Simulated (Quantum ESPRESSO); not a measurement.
# BaF2 (Frankdicksonite): zone-centre phonons, part 2 of 2

Aim: the zone-centre modes of BaF2 (Frankdicksonite).

Quantum ESPRESSO 7.5; DFT LDA, scalar-relativistic, plane waves, PseudoDojo norm-conserving pseudopotentials.

So far. Step 2 (A probe with smearing): A gap of 6.5 eV opens on this mesh, so the crystal is taken as an insulator; the start stands at -4.2 GPa. Step 4 (Ground state): The cell stands at -0.008 GPa, close enough for phonons. The relaxed cell has a = 6.060 Å (conventional setting).

## 5. Zone-centre response

At q = 0 one unit cell holds all displacements; symmetry groups them into irreducible representations that are solved one by one. The response to a field gives ε∞ and the Born charges, which polar modes need.

File ph.in:

```
phonons
&inputph
   prefix = 'x'
   outdir = './tmp'
   fildyn = 'g.dyn'
   tr2_ph = 1.0d-18
   epsil = .true.
/
0.000000000000 0.000000000000 0.000000000000
```

Launch:

```
$ OMP_NUM_THREADS=1 mpirun -n 4 ph.x -nk 4 -in ph.in > ph.out
```

Output:

```text
[banners, grids, parts of the stress and lines that vanish by symmetry left out]
[banner, memory and clock lines left out]
Program PHONON v.7.5

     ./tmp/x.save/

     IMPORTANT: XC functional enforced from input :
     Exchange-correlation= PW
                           (   1   4   0   0   0   0   0)
     Any further DFT definition will be discarded
     Please, verify this is what you really want

     G-vector sticks info

     Reading collected, re-writing distributed wavefunctions in ./tmp/

     Number and degeneracy of irreps per q-point
       N         xq(1)         xq(2)         xq(3)   N irreps
       1   0.000000000   0.000000000   0.000000000       3
        3   3   3

     Calculation of q =    0.0000000   0.0000000   0.0000000

     phonons

     bravais-lattice index     =            0
     lattice parameter (alat)  =       8.0975  a.u.
     unit-cell volume          =     375.4402 (a.u.)^3
     number of atoms/cell      =            3
     number of atomic types    =            2
     kinetic-energy cut-off    =      84.0000  Ry
     charge density cut-off    =     336.0000  Ry
     convergence threshold     =      1.0E-18
     beta                      =       0.7000
     number of iterations used =            4
     Exchange-correlation= PW
                           (   1   4   0   0   0   0   0)

     celldm(1)=    8.09752  celldm(2)=    0.00000  celldm(3)=    0.00000
     celldm(4)=    0.00000  celldm(5)=    0.00000  celldm(6)=    0.00000

     crystal axes: (cart. coord. in units of alat)
               a(1) = (  0.0000  0.7071  0.7071 )
               a(2) = (  0.7071  0.0000  0.7071 )
               a(3) = (  0.7071  0.7071  0.0000 )

     reciprocal axes: (cart. coord. in units 2 pi/alat)
               b(1) = ( -0.7071  0.7071  0.7071 )
               b(2) = (  0.7071 -0.7071  0.7071 )
               b(3) = (  0.7071  0.7071 -0.7071 )

     Atoms inside the unit cell:

     Cartesian axes

     site n.  atom      mass           positions (alat units)
        1  Ba    137.3270   tau(    1) = (    0.00000    0.00000    0.00000  )
        2  F      18.9984   tau(    2) = (    0.35355    0.35355    0.35355  )
        3  F      18.9984   tau(    3) = (    1.06066    1.06066    1.06066  )

     Computing dynamical matrix for
                    q = (   0.0000000   0.0000000   0.0000000 )

     49 Sym.Ops. (with q -> -q+G )

     G cutoff =  558.0632  (  39189 G-vectors)     FFT grid: ( 48, 48, 48)
     number of k points=    16
                       cart. coord. in units 2pi/alat
        k(    1) = (   0.0000000   0.0000000   0.0000000), wk =   0.0092593
        k(    2) = (   0.1178511   0.1178511  -0.1178511), wk =   0.0740741
        k(    3) = (   0.2357023   0.2357023  -0.2357023), wk =   0.0740741
        [... further k-points left out ...]

     PseudoPot. # 1 for Ba read from file:
     ./pseudo/Ba.upf
     Pseudo is Norm-conserving + core correction, Zval = 10.0
     Using radial grid of 1912 points,  6 beta functions with:
                l(1) =   0
                l(2) =   0
                l(3) =   1
                l(4) =   1
                l(5) =   2
                l(6) =   2

     PseudoPot. # 2 for F  read from file:
     ./pseudo/F.upf
     Pseudo is Norm-conserving + core correction, Zval =  7.0
     Using radial grid of  824 points,  5 beta functions with:
                l(1) =   0
                l(2) =   0
                l(3) =   1
                l(4) =   1
                l(5) =   2

     Mode symmetry, O_h (m-3m)  point group:

     Electric field:
     Dielectric constant
     Born effective charges as d Force / d E

     Atomic displacements:
     There are    3 irreducible representations

     Representation     1      3 modes -  To be done

     Representation     2      3 modes -  To be done

     Representation     3      3 modes -  To be done

     Alpha used in Ewald sum =   2.8000

     Electric Fields Calculation

      iter #   1   av.it.:   6.8
      thresh= 1.000E-02 alpha_mix =  0.700 |ddv_scf|^2 =  5.648E-08

      iter #   2   av.it.:  12.8
      thresh= 2.376E-05 alpha_mix =  0.700 |ddv_scf|^2 =  5.433E-09

      iter #   3   av.it.:  12.7
      thresh= 7.371E-06 alpha_mix =  0.700 |ddv_scf|^2 =  2.756E-11

      iter #   4   av.it.:  12.9
      thresh= 5.250E-07 alpha_mix =  0.700 |ddv_scf|^2 =  8.687E-13

      iter #   5   av.it.:  12.4
      thresh= 9.321E-08 alpha_mix =  0.700 |ddv_scf|^2 =  1.587E-14

      iter #   6   av.it.:  12.9
      thresh= 1.260E-08 alpha_mix =  0.700 |ddv_scf|^2 =  3.982E-17

      iter #   7   av.it.:  13.0
      thresh= 6.311E-10 alpha_mix =  0.700 |ddv_scf|^2 =  1.914E-18

      iter #   8   av.it.:  13.1
      thresh= 1.383E-10 alpha_mix =  0.700 |ddv_scf|^2 =  8.137E-21

     End of electric fields calculation

          Dielectric constant in cartesian axis

          (       2.449248632       0.000000000      -0.000000000 )
          (       0.000000000       2.449248632      -0.000000000 )
          (      -0.000000000      -0.000000000       2.449248632 )

          Effective charges (d Force / dE) in cartesian axis without acoustic sum rule applied (asr)

           atom    1  Ba    Mean Z*:        2.61689
      Ex  (        2.61689       -0.00000        0.00000 )
      Ey  (       -0.00000        2.61689        0.00000 )
      Ez  (        0.00000       -0.00000        2.61689 )
           atom    2  F     Mean Z*:       -1.30865
      Ex  (       -1.30865        0.00000        0.00000 )
      Ey  (        0.00000       -1.30865        0.00000 )
      Ez  (        0.00000       -0.00000       -1.30865 )
           atom    3  F     Mean Z*:       -1.30865
      Ex  (       -1.30865        0.00000        0.00000 )
      Ey  (        0.00000       -1.30865        0.00000 )
      Ez  (        0.00000        0.00000       -1.30865 )

          Effective charges Sum: Mean:       -0.00041
             -0.00041        0.00000        0.00000
             -0.00000       -0.00041       -0.00000
              0.00000        0.00000       -0.00041

          Effective charges (d Force / dE) in cartesian axis with asr applied:
           atom    1  Ba    Mean Z*:        2.61703
      E*x (        2.61703       -0.00000       -0.00000 )
      E*y (       -0.00000        2.61703       -0.00000 )
      E*z (       -0.00000       -0.00000        2.61703 )
           atom    2  F     Mean Z*:       -1.30851
      E*x (       -1.30851        0.00000       -0.00000 )
      E*y (        0.00000       -1.30851        0.00000 )
      E*z (        0.00000       -0.00000       -1.30851 )
           atom    3  F     Mean Z*:       -1.30851
      E*x (       -1.30851        0.00000        0.00000 )
      E*y (        0.00000       -1.30851       -0.00000 )
      E*z (       -0.00000        0.00000       -1.30851 )

     Representation #   1 modes #   1   2   3

     Self-consistent Calculation

      iter #   1   av.it.:   7.5
      thresh= 1.000E-02 alpha_mix =  0.700 |ddv_scf|^2 =  5.938E-07

      iter #   2   av.it.:  13.1
      thresh= 7.706E-05 alpha_mix =  0.700 |ddv_scf|^2 =  8.282E-09

      iter #   3   av.it.:  13.0
      thresh= 9.101E-06 alpha_mix =  0.700 |ddv_scf|^2 =  2.194E-11

      iter #   4   av.it.:  12.9
      thresh= 4.684E-07 alpha_mix =  0.700 |ddv_scf|^2 =  4.829E-13

      iter #   5   av.it.:  13.1
      thresh= 6.949E-08 alpha_mix =  0.700 |ddv_scf|^2 =  4.127E-15

      iter #   6   av.it.:  13.4
      thresh= 6.424E-09 alpha_mix =  0.700 |ddv_scf|^2 =  1.124E-17

[...]
End of self-consistent calculation

     Convergence has been achieved

     Representation #   2 modes #   4   5   6

     Self-consistent Calculation

[...]
End of self-consistent calculation

     Convergence has been achieved

     Representation #   3 modes #   7   8   9

     Self-consistent Calculation

      iter #   1   av.it.:   6.7
      thresh= 1.000E-02 alpha_mix =  0.700 |ddv_scf|^2 =  1.495E-07

      iter #   2   av.it.:  13.1
      thresh= 3.866E-05 alpha_mix =  0.700 |ddv_scf|^2 =  1.261E-08

      iter #   3   av.it.:  12.8
      thresh= 1.123E-05 alpha_mix =  0.700 |ddv_scf|^2 =  1.297E-10

      iter #   4   av.it.:  12.9
      thresh= 1.139E-06 alpha_mix =  0.700 |ddv_scf|^2 =  2.175E-13

      iter #   5   av.it.:  13.0
      thresh= 4.663E-08 alpha_mix =  0.700 |ddv_scf|^2 =  7.791E-16

      iter #   6   av.it.:  13.5
      thresh= 2.791E-09 alpha_mix =  0.700 |ddv_scf|^2 =  1.098E-17

      iter #   7   av.it.:  13.7
      thresh= 3.314E-10 alpha_mix =  0.700 |ddv_scf|^2 =  3.188E-19

     End of self-consistent calculation

     Convergence has been achieved

     Number of q in the star =    1
     List of q in the star:
          1   0.000000000   0.000000000   0.000000000

          Dielectric constant in cartesian axis

          (       2.449248632       0.000000000      -0.000000000 )
          (       0.000000000       2.449248632      -0.000000000 )
          (      -0.000000000      -0.000000000       2.449248632 )

          Effective charges (d Force / dE) in cartesian axis without acoustic sum rule applied (asr)

           atom    1  Ba    Mean Z*:        2.61689
      Ex  (        2.61689       -0.00000        0.00000 )
      Ey  (       -0.00000        2.61689        0.00000 )
      Ez  (        0.00000       -0.00000        2.61689 )
           atom    2  F     Mean Z*:       -1.30865
      Ex  (       -1.30865        0.00000        0.00000 )
      Ey  (        0.00000       -1.30865        0.00000 )
      Ez  (        0.00000       -0.00000       -1.30865 )
           atom    3  F     Mean Z*:       -1.30865
      Ex  (       -1.30865        0.00000        0.00000 )
      Ey  (        0.00000       -1.30865        0.00000 )
      Ez  (        0.00000        0.00000       -1.30865 )

          Effective charges Sum: Mean:       -0.00041
             -0.00041        0.00000        0.00000
             -0.00000       -0.00041       -0.00000
              0.00000        0.00000       -0.00041

          Effective charges (d Force / dE) in cartesian axis with asr applied:
           atom    1  Ba    Mean Z*:        2.61703
      E*x (        2.61703       -0.00000       -0.00000 )
      E*y (       -0.00000        2.61703       -0.00000 )
      E*z (       -0.00000       -0.00000        2.61703 )
           atom    2  F     Mean Z*:       -1.30851
      E*x (       -1.30851        0.00000       -0.00000 )
      E*y (        0.00000       -1.30851        0.00000 )
      E*z (        0.00000       -0.00000       -1.30851 )
           atom    3  F     Mean Z*:       -1.30851
      E*x (       -1.30851        0.00000        0.00000 )
      E*y (        0.00000       -1.30851       -0.00000 )
      E*z (       -0.00000        0.00000       -1.30851 )

     Diagonalizing the dynamical matrix

     q = (    0.000000000   0.000000000   0.000000000 )

 **************************************************************************
     freq (    1) =       0.056242 [THz] =       1.876038 [cm-1]
     freq (    2) =       0.056242 [THz] =       1.876038 [cm-1]
     freq (    3) =       0.056242 [THz] =       1.876038 [cm-1]
     freq (    4) =       6.062494 [THz] =     202.223043 [cm-1]
     freq (    5) =       6.062494 [THz] =     202.223043 [cm-1]
     freq (    6) =       6.062494 [THz] =     202.223043 [cm-1]
     freq (    7) =       7.757910 [THz] =     258.776011 [cm-1]
     freq (    8) =       7.757910 [THz] =     258.776011 [cm-1]
     freq (    9) =       7.757910 [THz] =     258.776011 [cm-1]
 **************************************************************************

     Mode symmetry, O_h (m-3m)  point group:

     freq (   1-   3) =          1.9  [cm-1]   --> T_1u G_15  G_4- I
     freq (   4-   6) =        202.2  [cm-1]   --> T_1u G_15  G_4- I
     freq (   7-   9) =        258.8  [cm-1]   --> T_2g G_25' G_5+ R
```

Elapsed: 2.1 min, on 4 MPI ranks of Intel Xeon Platinum 8375C at 2.90GHz (Ice Lake), shared host; 8.3 min of CPU time.

Read from the output:

| Quantity | Value |
| --- | --- |
| miss of the charge sum rule | 4.10e-4 e |
| largest acoustic frequency at the zone centre before the sum rule | 1.88 cm⁻¹ |
| highest optical zone-centre mode (no LO-TO term) | 258.8 cm⁻¹ |
| lowest optical zone-centre mode | 202.2 cm⁻¹ |
| mean high-frequency dielectric constant | 2.449 |
| largest Born charge in size (third of the trace) | 2.617 e |

Born charge (rows field, columns displacement), before the sum rule (e), principal values of the symmetric part by kind of site:

```tsv
atom	atoms with these values	low	middle	high	mean
Ba1	1	2.62	2.62	2.62	2.62
F2	2	-1.31	-1.31	-1.31	-1.31
```

In full for F2:

```
-1.31  0.00  0.00
 0.00 -1.31  0.00
 0.00  0.00 -1.31
```

High-frequency dielectric tensor:

```
2.45 0.00 0.00
0.00 2.45 0.00
0.00 0.00 2.45
```

The acoustic modes at Γ come out as far as 1.9 cm⁻¹ from zero, where they should vanish, a small numerical error; the Born charges miss their sum rule by 4.1e-4 e, which is good.

## 6. Zone-centre analysis

A rigid shift of the crystal must cost nothing, but grids and finite bases break this; the acoustic sum rule is imposed before the matrix is diagonalised again. With Born charges the intensities follow, and the static dielectric tensor.

File dynmat.in:

```
&input
   fildyn = 'g.dyn'
   asr = 'simple'
   fileig = 'dynmat.eig'
   lperm = .true.
/
```

Launch:

```
$ dynmat.x -in dynmat.in > dynmat.out
```

Output:

```text
[banner, memory and clock lines left out]
Program DYNMAT v.7.5

     Reading Dynamical Matrix from file g.dyn
     ...Force constants read
     ...epsilon and Z* read
     A direction for q was not specified:TO-LO splitting will be absent

     Polarizability (A^3 units)
     multiply by 0.674271 for Clausius-Mossotti correction
         6.416190    0.000000   -0.000000
         0.000000    6.416190   -0.000000
        -0.000000   -0.000000    6.416190

     IR activities are in (D/A)^2/amu units

# mode   [cm-1]    [THz]      IR
    1     -0.00   -0.0000    0.0000
    2     -0.00   -0.0000    0.0000
    3     -0.00   -0.0000    0.0000
    4    202.19    6.0616    5.3091
    5    202.19    6.0616    5.3091
    6    202.19    6.0616    5.3091
    7    258.74    7.7570    0.0000
    8    258.74    7.7570    0.0000
    9    258.74    7.7570    0.0000

Electronic dielectric permittivity tensor (relative, adimensional)
         2.449249    0.000000   -0.000000
         0.000000    2.449249   -0.000000
        -0.000000   -0.000000    2.449249

 ... with zone-center polar mode contributions
         7.427827   -0.000000    0.000000
        -0.000000    7.427827    0.000000
         0.000000    0.000000    7.427827

[end of the log left out, with the tail of the file of modes that dynmat.x writes under the same name]
```

Wall time 0.56 s (1 thread).

Numbers from this step:

```yaml
highest_optical_zone_centre_mode_no_lo_to_term: 258.7 cm⁻¹
mean_static_dielectric_constant: 7.428
```

Unit eigenvectors of the mass-weighted matrix after the sum rule; no LO-TO term. The modes at Γ (shares of kinetic energy by element, %):

```tsv
mode	frequency (cm⁻¹)	symmetry	Ba %	F %
1	0.0	acoustic	78	22
2	0.0	acoustic	78	22
3	0.0	acoustic	78	22
4	202.2	T1u	22	78
5	202.2	T1u	22	78
6	202.2	T1u	22	78
7	258.7	T2g	0	100
8	258.7	T2g	0	100
9	258.7	T2g	0	100
```

Displacements in mode 4 (202.2 cm⁻¹), the largest set to 1:
```
Ba1  0.04 -0.20 -0.28
F2  -0.16  0.73  1.00
F3  -0.16  0.73  1.00
```

Displacements in mode 7 (258.7 cm⁻¹), the largest set to 1:
```
Ba1  0.00  0.00  0.00
F2  -0.07 -0.17  1.00
F3   0.07  0.17 -1.00
```

Degenerate modes summed, no LO-TO term. Lines of the infrared spectrum (strongest = 100):

```tsv
position (cm⁻¹)	lines merged	label	IR intensity, relative
202	3	T1u	100
259	3	T2g	0.0
```

Static dielectric tensor (ions relaxed, fixed cell):

```
7.43 0.00 0.00
0.00 7.43 0.00
0.00 0.00 7.43
```

The rule moves no optical mode by more than 0.1 cm⁻¹.

## 7. Modes along a direction of q (1 0 0)

A longitudinal polar mode sets up a macroscopic field that stiffens it; the term hangs on the direction from which q goes to zero.

File dynmat.in:

```
&input
   fildyn = 'g.dyn'
   asr = 'simple'
   fileig = 'dynmat.eig'
   q(1) = 1.0
   q(2) = 0.0
   q(3) = 0.0
/
```

Launch:

```
$ dynmat.x -in dynmat.in > dynmat.out
```

Output:

```text
[banner, memory and clock lines left out]
Program DYNMAT v.7.5

     Reading Dynamical Matrix from file g.dyn
     ...Force constants read
     ...epsilon and Z* read

     Polarizability (A^3 units)
     multiply by 0.674271 for Clausius-Mossotti correction
         6.416190    0.000000   -0.000000
         0.000000    6.416190   -0.000000
        -0.000000   -0.000000    6.416190

     IR activities are in (D/A)^2/amu units

# mode   [cm-1]    [THz]      IR
    1     -0.00   -0.0000    0.0000
    2      0.00    0.0000    0.0000
    3      0.00    0.0000    0.0000
    4    202.19    6.0616    5.3091
    5    202.19    6.0616    5.3091
    6    258.74    7.7570    0.0000
    7    258.74    7.7570    0.0000
    8    258.74    7.7570    0.0000
    9    352.11   10.5560    5.3091

[end of the log left out, with the tail of the file of modes that dynmat.x writes under the same name]
```

Run time: 0.56 s. Hardware: 1 thread.

This step gave:

| Quantity | Value |
| --- | --- |
| highest mode moved by the LO-TO term | 352.1 cm⁻¹ |

Zone-centre frequencies as printed; negative means imaginary. Modes:

```tsv
mode	frequency (cm⁻¹)
1	0
2	0
3	0
4	202.2
5	202.2
6	258.7
7	258.7
8	258.7
9	352.1
```

The field moves one mode, from 202 to 352 cm⁻¹; the others stay.

## 8. What came out

```json
{"space group after relaxation": "Fm-3m", "volume per atom": "18.5 Å³", "gap on the k-mesh": "6.75 eV", "highest optical zone-centre mode (no LO-TO term)": "258.7 cm⁻¹", "lowest optical zone-centre mode": "202.2 cm⁻¹", "highest mode moved by the LO-TO term": "352.1 cm⁻¹", "mean high-frequency dielectric constant": "2.45", "largest Born charge in size (third of the trace)": "2.62 e", "mean static dielectric constant": "7.43", "imaginary optical modes at the zone centre (no q mesh in this session)": "none"}
```

**Reading.** At the LDA level the optical modes of BaF2 (Frankdicksonite) at the zone centre (no LO-TO term) run from 202 to 259 cm⁻¹. Along the directions run, the highest mode that the macroscopic field moves lies at 352 cm⁻¹. Lattice motion raises the mean dielectric constant from 2.449 to 7.428. The Born charge of F is -1.309 e against a formal charge of -1, somewhat above it. Of the 6 optical modes, 3 are infrared active alone and 3 are Raman active alone; inversion symmetry keeps the two sets apart. Left out of this account: PBE with PseudoDojo NC, since it is gradient-corrected and no frozen-mode check or second program bears its response out; PBEsol with PseudoDojo NC, since it is gradient-corrected and no frozen-mode check or second program bears its response out. What is said of the levels holds for those shown. These are harmonic frequencies at zero temperature: anharmonic shifts and linewidths and thermal expansion are left out. Spin-orbit coupling is left out, which can matter for the heavy elements here.

[Host names and launcher messages were left out of these logs when they were recorded.]

[Logs are printed without paths, hosts, clocks, repeated set-up lines and the standing remarks that a program may print on its own settings, such as how far it seeks lower states.]

[Hosts, paths, dates, database ids (printed as entryN), source tags and the programs' standing remarks are cut or masked in the printed files.]
